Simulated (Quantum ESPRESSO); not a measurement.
# The (001) face of SnS2 (6-atom slab): surface electronic structure, part 2 of 8

Aim: the bands that angle-resolved photoemission would see on the (001) face of SnS2 (6-atom slab), and the vacuum level.

Quantum ESPRESSO 7.5; DFT, PBE, plane waves, ultrasoft GBRV pseudopotentials, scalar-relativistic (the session's first sound run).

So far, gap on the k-mesh (eV): step 2 (the crystal that the slab is cut from: self-consistent run) 1.42.

The database entry behind the starting cell differs from later determinations by our own check (c about 0.5 % short), so it need not match the best structure at ambient conditions.

## 3. The crystal that the slab is cut from: levels for the DOS

The levels for the density of states are solved on the fixed potential, without another SCF cycle.

Input file nscf.in:

```
&control
  calculation = 'nscf'
  prefix = 'pes'
  outdir = './tmp'
  pseudo_dir = './pp'
  verbosity = 'high'
/
&system
  ibrav = 0
  nat = 3
  ntyp = 2
  ecutwfc = 40.0
  ecutrho = 200.0
  occupations = 'smearing'
  nbnd = 25
  smearing = 'fd'
  degauss = 0.00147
/
&electrons
  conv_thr = 1.8e-08
  mixing_beta = 0.5
  electron_maxstep = 120
  diago_full_acc = .true.
/
ATOMIC_SPECIES
Sn 118.7100 sn_pbe_v1.4.uspp.F.UPF
S 32.0600 s_pbe_v1.4.uspp.F.UPF
CELL_PARAMETERS angstrom
 3.639000000 0.000000000 0.000000000
 -1.819500000 3.151466444 0.000000000
 0.000000000 0.000000000 5.868000000
ATOMIC_POSITIONS crystal
Sn 0.000000000 0.000000000 0.000000000
S 0.666666667 0.333333333 0.750000000
S 0.333333333 0.666666667 0.250000000
K_POINTS automatic
12 12 6 0 0 0
```

Command:

```console
$ OMP_NUM_THREADS=1 mpirun -n 4 pw.x -nk 4 -in nscf.in > nscf.out
```

What it wrote:

```text
[banner, memory and clock lines left out]
Program PWSCF v.7.5 starts

          URL

     Atomic positions and unit cell read from directory:
     ./tmp/pes.save/

     Message from routine setup:
     using ibrav=0 with symmetry is DISCOURAGED, use correct ibrav instead

     G-vector sticks info

     bravais-lattice index     =            0
     lattice parameter (alat)  =       6.8767  a.u.
     unit-cell volume          =     454.1313 (a.u.)^3
     number of atoms/cell      =            3
     number of atomic types    =            2
     number of electrons       =        26.00
     number of Kohn-Sham states=           25
     kinetic-energy cutoff     =      40.0000  Ry
     charge density cutoff     =     200.0000  Ry
     Exchange-correlation=  SLA  PW   PBX  PBC
                           (   1   4   3   4   0   0   0)

     celldm(1)=   6.876713  celldm(2)=   0.000000  celldm(3)=   0.000000
     celldm(4)=   0.000000  celldm(5)=   0.000000  celldm(6)=   0.000000

     crystal axes: (cart. coord. in units of alat)
               a(1) = (   1.000000   0.000000   0.000000 )
               a(2) = (  -0.500000   0.866025   0.000000 )
               a(3) = (   0.000000   0.000000   1.612531 )

     reciprocal axes: (cart. coord. in units 2 pi/alat)
               b(1) = (  1.000000  0.577350 -0.000000 )
               b(2) = (  0.000000  1.154701  0.000000 )
               b(3) = (  0.000000 -0.000000  0.620143 )

     PseudoPot. # 1 for Sn read from file:
     ./pp/sn_pbe_v1.4.uspp.F.UPF
     Pseudo is Ultrasoft + core correction, Zval = 14.0
     Generated by new atomic code, or converted to UPF format
     Using radial grid of  891 points,  6 beta functions with:
                l(1) =   0
                l(2) =   0
                l(3) =   1
                l(4) =   1
                l(5) =   2
                l(6) =   2
     Q(r) pseudized with  8 coefficients,  rinner =    1.350   1.350   1.350
                                                       1.350   1.350

     PseudoPot. # 2 for S  read from file:
     ./pp/s_pbe_v1.4.uspp.F.UPF
     Pseudo is Ultrasoft + core correction, Zval =  6.0
     Generated by new atomic code, or converted to UPF format
     Using radial grid of  907 points,  6 beta functions with:
                l(1) =   0
                l(2) =   0
                l(3) =   1
                l(4) =   1
                l(5) =   2
                l(6) =   2
     Q(r) pseudized with  8 coefficients,  rinner =    1.300   1.300   1.300
                                                       1.300   1.300

     atomic species   valence    mass     pseudopotential
     Sn               14.00   118.71000     Sn( 1.00)
     S                 6.00    32.06000     S ( 1.00)

     12 Sym. Ops., with inversion, found

                                    s                        frac. trans.

      isym =  1     identity

 cryst.   s( 1) = (     1          0          0      )
                  (     0          1          0      )
                  (     0          0          1      )

 cart.    s( 1) = (  1.0000000 -0.0000000  0.0000000 )
                  (  0.0000000  1.0000000  0.0000000 )
                  (  0.0000000  0.0000000  1.0000000 )

      isym =  2     180 deg rotation - cart. axis [1,0,0]

 cryst.   s( 2) = (     1          0          0      )
                  (    -1         -1          0      )
                  (     0          0         -1      )

 cart.    s( 2) = (  1.0000000 -0.0000000  0.0000000 )
                  (  0.0000000 -1.0000000  0.0000000 )
                  (  0.0000000  0.0000000 -1.0000000 )

      isym =  3     120 deg rotation - cryst. axis [0,0,1]

 cryst.   s( 3) = (     0          1          0      )
                  (    -1         -1          0      )
                  (     0          0          1      )

 cart.    s( 3) = ( -0.5000000 -0.8660254  0.0000000 )
                  (  0.8660254 -0.5000000  0.0000000 )
                  (  0.0000000  0.0000000  1.0000000 )

      isym =  4     120 deg rotation - cryst. axis [0,0,-1]

 cryst.   s( 4) = (    -1         -1          0      )
                  (     1          0          0      )
                  (     0          0          1      )

 cart.    s( 4) = ( -0.5000000  0.8660254  0.0000000 )
                  ( -0.8660254 -0.5000000  0.0000000 )
                  (  0.0000000  0.0000000  1.0000000 )

      isym =  5     180 deg rotation - cryst. axis [0,1,0]

 cryst.   s( 5) = (    -1         -1          0      )
[...]
cart.    s( 5) = ( -0.5000000 -0.8660254  0.0000000 )
[...]
isym =  6     180 deg rotation - cryst. axis [1,1,0]

 cryst.   s( 6) = (     0          1          0      )
[...]
cart.    s( 6) = ( -0.5000000  0.8660254  0.0000000 )
[...]
isym =  7     inversion

 cryst.   s( 7) = (    -1          0          0      )
[...]
cart.    s( 7) = ( -1.0000000  0.0000000  0.0000000 )
[...]
isym =  8     inv. 180 deg rotation - cart. axis [1,0,0]

 cryst.   s( 8) = (    -1          0          0      )
[...]
cart.    s( 8) = ( -1.0000000  0.0000000  0.0000000 )
[...]
isym =  9     inv. 120 deg rotation - cryst. axis [0,0,1]

 cryst.   s( 9) = (     0         -1          0      )
[...]
cart.    s( 9) = (  0.5000000  0.8660254  0.0000000 )
[...]
isym = 10     inv. 120 deg rotation - cryst. axis [0,0,-1]

 cryst.   s(10) = (     1          1          0      )
[...]
cart.    s(10) = (  0.5000000 -0.8660254  0.0000000 )
[...]
isym = 11     inv. 180 deg rotation - cryst. axis [0,1,0]

 cryst.   s(11) = (     1          1          0      )
                  (     0         -1          0      )
                  (     0          0          1      )

 cart.    s(11) = (  0.5000000  0.8660254  0.0000000 )
                  (  0.8660254 -0.5000000  0.0000000 )
                  (  0.0000000  0.0000000  1.0000000 )

      isym = 12     inv. 180 deg rotation - cryst. axis [1,1,0]

 cryst.   s(12) = (     0         -1          0      )
                  (    -1          0          0      )
                  (     0          0          1      )

 cart.    s(12) = (  0.5000000 -0.8660254  0.0000000 )
                  ( -0.8660254 -0.5000000  0.0000000 )
                  (  0.0000000  0.0000000  1.0000000 )

   Cartesian axes

     site n.     atom                  positions (alat units)
         1        Sn     tau(   1) = (   0.0000000   0.0000000   0.0000000  )
[...]
k = 0.0000 0.0000 0.2067 (  1888 PWs)   bands (ev):

   -14.2975 -14.2975 -14.2535 -14.2253 -14.2253  -7.0858  -5.3979   1.7555
     5.2105   5.9459   5.9459   6.4013   6.4013   9.5783  10.3928  11.9068
    11.9068  15.5252  15.7017  15.7017  16.5921  18.7978  18.7978  18.8363
    19.5665

     occupation numbers
     1.0000   1.0000   1.0000   1.0000   1.0000   1.0000   1.0000   1.0000
[...]
0.0000

          k = 0.0000 0.0000-0.3101 (  1918 PWs)   bands (ev):

[...]
19.4600

     occupation numbers
[...]
0.0000

          k = 0.0000 0.0962 0.0000 (  1924 PWs)   bands (ev):

[...]
19.3002

     occupation numbers
[...]
0.0000

          k = 0.0000 0.0962 0.1034 (  1918 PWs)   bands (ev):

[...]
19.6103

     occupation numbers
[...]
0.0000

          k = 0.0000 0.0962 0.2067 (  1917 PWs)   bands (ev):

[...]
19.6069

     occupation numbers
[...]
0.0000

          k = 0.0000 0.0962-0.3101 (  1924 PWs)   bands (ev):

[...]
20.0423

     occupation numbers
[...]
0.0000

          k = 0.0000 0.1925 0.0000 (  1922 PWs)   bands (ev):

[...]
occupation numbers
[...]
k = 0.0000 0.1925 0.1034 (  1925 PWs)   bands (ev):

[...]
occupation numbers
[...]
k = 0.0000 0.1925 0.2067 (  1937 PWs)   bands (ev):

[...]
occupation numbers
[...]
k = 0.0000 0.1925-0.3101 (  1944 PWs)   bands (ev):

[...]
occupation numbers
[...]
k = 0.0000 0.2887 0.0000 (  1938 PWs)   bands (ev):

[...]
occupation numbers
[...]
k = 0.0000 0.2887 0.1034 (  1928 PWs)   bands (ev):

[...]
occupation numbers
[...]
k = 0.0000 0.2887 0.2067 (  1939 PWs)   bands (ev):

[...]
occupation numbers
[...]
k = 0.0000 0.2887-0.3101 (  1950 PWs)   bands (ev):

[...]
occupation numbers
[...]
k = 0.0000 0.3849 0.0000 (  1942 PWs)   bands (ev):

[...]
k = 0.0000 0.3849 0.1034 (  1938 PWs)   bands (ev):

[...]
k = 0.0000 0.3849 0.2067 (  1949 PWs)   bands (ev):

[...]
k = 0.0000 0.3849-0.3101 (  1948 PWs)   bands (ev):

[...]
k = 0.0000 0.4811 0.0000 (  1946 PWs)   bands (ev):

[...]
k = 0.0000 0.4811-0.3101 (  1948 PWs)   bands (ev):

[...]
k = 0.0000-0.5774 0.0000 (  1950 PWs)   bands (ev):

[...]
k = 0.0000-0.5774 0.1034 (  1932 PWs)   bands (ev):

[...]
k = 0.0000-0.5774 0.2067 (  1952 PWs)   bands (ev):

[...]
k = 0.0000-0.5774-0.3101 (  1940 PWs)   bands (ev):

[...]
k = 0.0833 0.1443-0.3101 (  1932 PWs)   bands (ev):

[...]
k = 0.0833 0.2406-0.3101 (  1940 PWs)   bands (ev):

[...]
k = 0.0833 0.3368-0.3101 (  1944 PWs)   bands (ev):

[...]
k = 0.0833 0.4330-0.3101 (  1942 PWs)   bands (ev):

[...]
k = 0.0833 0.5292-0.3101 (  1946 PWs)   bands (ev):

[...]
k = 0.1667 0.2887-0.3101 (  1952 PWs)   bands (ev):

[...]
k = 0.1667 0.3849-0.3101 (  1940 PWs)   bands (ev):

[...]
k = 0.1667 0.4811-0.3101 (  1942 PWs)   bands (ev):

[...]
k = 0.1667 0.5774-0.3101 (  1934 PWs)   bands (ev):

[...]
k = 0.2500 0.4330 0.1034 (  1950 PWs)   bands (ev):

[...]
k = 0.2500 0.4330 0.2067 (  1947 PWs)   bands (ev):

[...]
k = 0.2500 0.4330-0.3101 (  1942 PWs)   bands (ev):

[...]
k = 0.2500 0.5292 0.0000 (  1948 PWs)   bands (ev):

[...]
k = 0.2500 0.5292 0.1034 (  1943 PWs)   bands (ev):

[...]
k = 0.2500 0.5292 0.2067 (  1943 PWs)   bands (ev):

[...]
k = 0.3333 0.5774 0.0000 (  1965 PWs)   bands (ev):

[...]
k = 0.3333 0.5774 0.1034 (  1941 PWs)   bands (ev):

[...]
k = 0.3333 0.5774 0.2067 (  1944 PWs)   bands (ev):

[...]
k = 0.0000 0.1925-0.1034 (  1925 PWs)   bands (ev):

[...]
k = 0.0000 0.1925-0.2067 (  1937 PWs)   bands (ev):

[...]
k = 0.0000 0.2887-0.1034 (  1928 PWs)   bands (ev):

[...]
k = 0.0000 0.2887-0.2067 (  1939 PWs)   bands (ev):

[...]
k = 0.0000 0.3849-0.1034 (  1938 PWs)   bands (ev):

[...]
k = 0.0000 0.3849-0.2067 (  1949 PWs)   bands (ev):

[...]
k = 0.0000 0.4811-0.1034 (  1950 PWs)   bands (ev):

[...]
k = 0.0000 0.4811-0.2067 (  1949 PWs)   bands (ev):

[...]
k =-0.0833 0.2406-0.1034 (  1928 PWs)   bands (ev):

[...]
k =-0.0833 0.2406-0.2067 (  1933 PWs)   bands (ev):

[...]
k =-0.0833 0.3368-0.1034 (  1940 PWs)   bands (ev):

[...]
k =-0.0833 0.3368-0.2067 (  1941 PWs)   bands (ev):

[...]
k =-0.0833 0.4330-0.1034 (  1952 PWs)   bands (ev):

[...]
k =-0.0833 0.4330-0.2067 (  1945 PWs)   bands (ev):

[...]
k =-0.0833 0.5292-0.1034 (  1939 PWs)   bands (ev):

[...]
occupation numbers
[...]
k =-0.0833 0.5292-0.2067 (  1945 PWs)   bands (ev):

[...]
occupation numbers
[...]
k =-0.1667 0.3849-0.1034 (  1949 PWs)   bands (ev):

[...]
occupation numbers
[...]
k =-0.1667 0.3849-0.2067 (  1947 PWs)   bands (ev):

[...]
occupation numbers
[...]
k =-0.1667 0.4811-0.1034 (  1946 PWs)   bands (ev):

[...]
21.7455

     occupation numbers
[...]
0.0000

          k =-0.1667 0.4811-0.2067 (  1947 PWs)   bands (ev):

[...]
22.0084

     occupation numbers
[...]
0.0000

          k =-0.2500 0.5292-0.1034 (  1943 PWs)   bands (ev):

[...]
21.3729

     occupation numbers
[...]
1.0000   1.0000   1.0000   1.0000   1.0000   0.0000   0.0000   0.0000
     0.0000   0.0000   0.0000   0.0000   0.0000   0.0000   0.0000   0.0000
     0.0000

          k =-0.2500 0.5292-0.2067 (  1943 PWs)   bands (ev):

   -14.3415 -14.2990 -14.2405 -14.2159 -14.1969  -4.9323  -4.5573  -0.3951
     2.3634   2.9107   3.5524   5.8035   6.2440   9.3983  12.1067  12.7245
    13.7419  14.3717  15.9553  16.5626  17.2665  18.7961  19.4841  21.2083
    22.1735

     occupation numbers
     1.0000   1.0000   1.0000   1.0000   1.0000   1.0000   1.0000   1.0000
     1.0000   1.0000   1.0000   1.0000   1.0000   0.0000   0.0000   0.0000
     0.0000   0.0000   0.0000   0.0000   0.0000   0.0000   0.0000   0.0000
     0.0000

     the Fermi energy is     7.1665 ev
     (compare with:     7.1665 eV, computed in scf)

     XML data file, pseudopotentials, collected wavefunctions

                                        0.00s GPU  (    1688 calls)
```

It took 14 s on 4 MPI ranks of Intel Xeon 6975P-C (Granite Rapids), shared host.

(Part 2 of 8 ends here.)

[Logs are printed without paths, hosts, clocks, repeated set-up lines and the standing remarks that a program may print on its own settings, such as how far it seeks lower states.]

[Hosts, paths, dates, database ids (printed as entryN), source tags and the programs' standing remarks are cut or masked in the printed files.]

[Maps of the electrostatic potential energy from the unnamed code leave out the sawtooth potential of an applied field or a dipole correction, so their vacuum need not be flat; work functions include it.]
